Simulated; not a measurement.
# Formation energy and levels of the vacancy V_S in MgS (F-43m), part 2 of 2

Aim: at which Fermi levels does V_S in MgS (F-43m) change its charge? The model is a cell of 54 host atoms with 1 S taken out.

Place-levels on r2SCAN runs: charge-transition levels and formation energies with image-charge correction and potential alignment at the atomic sites; PAW set soft_1.

So far. Step 3 (Levels against the band edges, r2SCAN): Under r2SCAN the gap is 4.14 eV, (+2/+1) 1.81, (+1/0) 2.03, (0/−1) 4.15 (outside the gap) eV.

## Step 5: Levels against the band edges, PBEsol

Level of this step: place-levels on PBEsol runs: charge-transition levels and formation energies with image-charge correction and potential alignment at the atomic sites; PAW set soft_1.

PBEsol on the same structure is run to see how far the result rests on the functional, though not on the errors that semilocal functionals share; the sampling changes too, to one point at (¼, ¼, ¼), so differences hold both changes.

Contents of qm1_M1.pbesol/input.yaml:

```yaml
crystal:
  checkpoint: "../qm1_M1.relax.run"
  host: checkpoint
total_charge: -1
basis:
  ecutwfc: 420
  xc_grid: 2
hamiltonian:
  xc: pbesol
  pseudopotentials: { kind: paw, paw: { folder: soft_1 }, xc_functional: pbe }
kpoints:
  mp_grid: { grid: [1, 1, 1], shift: [0.25, 0.25, 0.25] }
magnetization:
  spin_polarized: true
  initial_magnetization: 1
  spin_locking: { lock_magnetization: hard }
scf:
  occupations: { method: fermi_dirac, width: 0.01 }
  max_iter: 80
output:
  forces: true
  eigenvalues: true
  charged_corrections:
    epsilon: 4.14
    static_epsilon: 6.73
    defect_position: [0.416667, 0.416667, 0.416667]
  eigenstates: { localisation: true }
  populations: true
  efg: {}
checkpoint:
  write: "../qm1_M1.pbesol.run"
  compress: false
  write_wavefunctions: false
  write_every: 100000
```

It took 49 s on 4 threads of Intel Xeon Platinum 8259CL at 2.50GHz (Skylake/Cascade Lake), shared host; peak memory 3.3 GiB.

Contents of levels.pbesol.yaml:

```yaml
host:
  run: host.pbesol.run
states: [qm1_M1.pbesol.run, q0.pbesol.run, qp1_M1.pbesol.run, qp2.pbesol.run]
geometry_from:
  qm1_M1.pbesol.run: qm1_M1.relax.run
  q0.pbesol.run: q0.relax.run
  qp1_M1.pbesol.run: qp1_M1.relax.run
  qp2.pbesol.run: qp2.relax.run
  host.pbesol.run: host.relax.run
chemical_potentials:
  S:
    energy: -884.879195
    dataset: "<sha256 of the dataset>"
```

Launch:

```sh
$ dft place-levels levels.pbesol.yaml -- --threads 4 --pin off --max-ram 15073MiB
```

Numbers of over 12 decimals in the logs are rounded to 6 here.

Log:

```text
(+2/+1) 1.465 eV above the valence edge, 1.812 eV under the conduction edge
(+1/0) 1.524 eV above the valence edge, 1.753 eV under the conduction edge
(0/-1) 3.613 eV above the valence edge (+3.815 eV without the band-filling correction), in the conduction band
formation energy of charge +2: +0.902 eV with the Fermi level at the valence edge
formation energy of charge +1: +2.367 eV with the Fermi level at the valence edge
formation energy of charge 0: +3.891 eV with the Fermi level at the valence edge
formation energy of charge -1: +7.504 eV with the Fermi level at the valence edge
  edges by pbesol, gap 3.276 eV; the host is sampled to repeats of 12.01 Å
[... the lines on each state left out ...]
```

It took 0.31 s on 4 threads.

Under PBEsol the gap is 3.28 eV, (+2/+1) 1.46, (+1/0) 1.52, (0/−1) 3.61 (outside the gap) (with band filling) eV.

## Step 6: Another choice

In this try the input is made faulty on purpose, to show what that does.

A choice is tested by changing it alone.

levels.try0.yaml is levels.point.yaml with these lines changed:

```diff
-epsilon: 4.14
-static_epsilon: 6.73
+epsilon: 1.0001
+static_epsilon: 1.0001
```

Launch:

```sh
$ dft place-levels levels.try0.yaml -- --threads 4 --pin off --max-ram 15073MiB
```

Log:

```text
(+2/+1) 1.091 eV beneath the valence edge (-1.498 eV without the band-filling correction), in the valence band
(+1/0) 0.930 eV above the valence edge, 3.213 eV under the conduction edge
[...]
formation energy of charge +2: +4.993 eV with the Fermi level at the valence edge
formation energy of charge +1: +3.901 eV with the Fermi level at the valence edge
formation energy of charge 0: +4.832 eV with the Fermi level at the valence edge
formation energy of charge -1: +9.393 eV with the Fermi level at the valence edge
vertical -1 to 0: no energy, since no alignment is typed
vertical +1 to 0: no energy, since no alignment is typed
vertical +2 to 0: no energy, since no alignment is typed
  edges by r2scan, gap 4.143 eV; the host is sampled to repeats of 24.03 Å
[... the lines on each state left out ...]
```

It took 0.57 s on 4 threads of Intel Xeon Platinum 8259CL at 2.50GHz (Skylake/Cascade Lake), shared host.

The change: no screening of the image charge.

Levels in eV above the valence top; the changed ones are not the defect's:

```
           gap (eV)  (+2/+1)  (+1/0)  (0/−1)
  changed      4.14    -1.09    0.93    4.56
as set up      4.14     1.81    2.03    4.15
```

The largest shift is 2.90 eV, band-filling terms included.

## Step 7: A changed set-up

In this try the input is made faulty on purpose, to show what that does.

Another version of the file is tried.

levels.try1.yaml is levels.point.yaml with these lines changed:

```diff
+defect_position:
+  qm1_M1.point.run: [0.6667, 0.6667, 0.6667]
+  qp1_M1.point.run: [0.5367, 0.5367, 0.5367]
+  qp2.point.run: [0.9167, 0.9167, 0.9167]
```

Launch:

```sh
$ dft place-levels levels.try1.yaml -- --threads 4 --pin off --max-ram 15073MiB
```

Log:

```text
Error: states: the alignment at the far atoms does not stand for every charged run (states[0] (qm1_M1.point.run): no potential alignment: what the cell's atoms and the host's sites leave over but for strayed atoms and the sites that these left (strays [...]
```

It took 0.55 s on 4 threads of Intel Xeon Platinum 8259CL at 2.50GHz (Skylake/Cascade Lake), shared host.

The change: the charge placed away from the defect.

The command refused this file.

## Step 8: Cost and result

Levels between neighbouring charges, in eV above each run's own valence top:

```
                                        gap (eV)  (+2/+1)  (+1/0)  (0/−1)  CPU time a state at this stage (restarts are quicker than cold starts)
            r2SCAN, 2×2×2 shifted mesh      4.14     1.81    2.03    4.15                                                                  16 min
PBEsol on r2SCAN structures, (¼, ¼, ¼)      3.28     1.46    1.52    3.61                                                                 2.2 min
```

## Step 9: Summary of results

```yaml
gap_of_the_host: 4.14 eV (r2SCAN)
level_plus_2_plus_1: 1.81 eV above the valence top
level_plus_1_over_0: 2.03 eV above the valence top
level_0_minus_1: 4.15 eV above the valence top, past the conduction bottom
lowest_of_the_charges_placed_just_above_the_valence_top_0p02_ev: +2
lowest_of_the_charges_placed_just_below_the_conduction_bottom_0p02_ev: 0
lowest_formation_energy_at_mid_gap_of_the_charges_run_mg_rich: 1.54 eV
lowest_formation_energy_at_mid_gap_of_the_charges_run_s_rich: 4.83 eV
```

**Reading.** Of the charges placed (−1, 0, +1 and +2), the lowest changes at 1.81 eV (+2/+1) and 2.03 eV (+1/0) above the valence top, in a gap of 4.14 eV. (0/−1) lies 0.01 eV from a band edge, less than the doubt on such levels. Charges above +2 were not placed, so these runs say nothing of levels that involve them. States placed: +2 at 0 μB; +1 at 1 μB; 0 at 0 μB; −1 at 1 μB. Other spin states or structures, where not listed, weren't placed. Going from one point at (¼, ¼, ¼) to a 2×2×2 shifted mesh moves the levels that carry no band-filling term by up to 0.13 eV and formation energies against the elements by up to 0.29 eV. The program doubts the alignment of potentials for at least one state, a sign that the cell is small. Keep in mind: r2SCAN makes the gap too small and tends to spread out bound carriers.

[Logs are printed without paths, hosts, clocks, repeated set-up lines and the standing remarks that a program may print on its own settings, such as how far it seeks lower states.]

[Hosts, paths, dates, database ids (printed as entryN), source tags and the programs' standing remarks are cut or masked in the printed files.]

[Where a table of states has a column of steps, it counts the stored structures, which are thinned; the runs took as many ionic steps or more.]

[A defect's name tells the site on which it was built; relaxed atoms can leave that site.]

[For some hosts the program warned that the k-mesh of the response run may be too coarse for force constants and the static dielectric constant; such warnings are not shown here.]
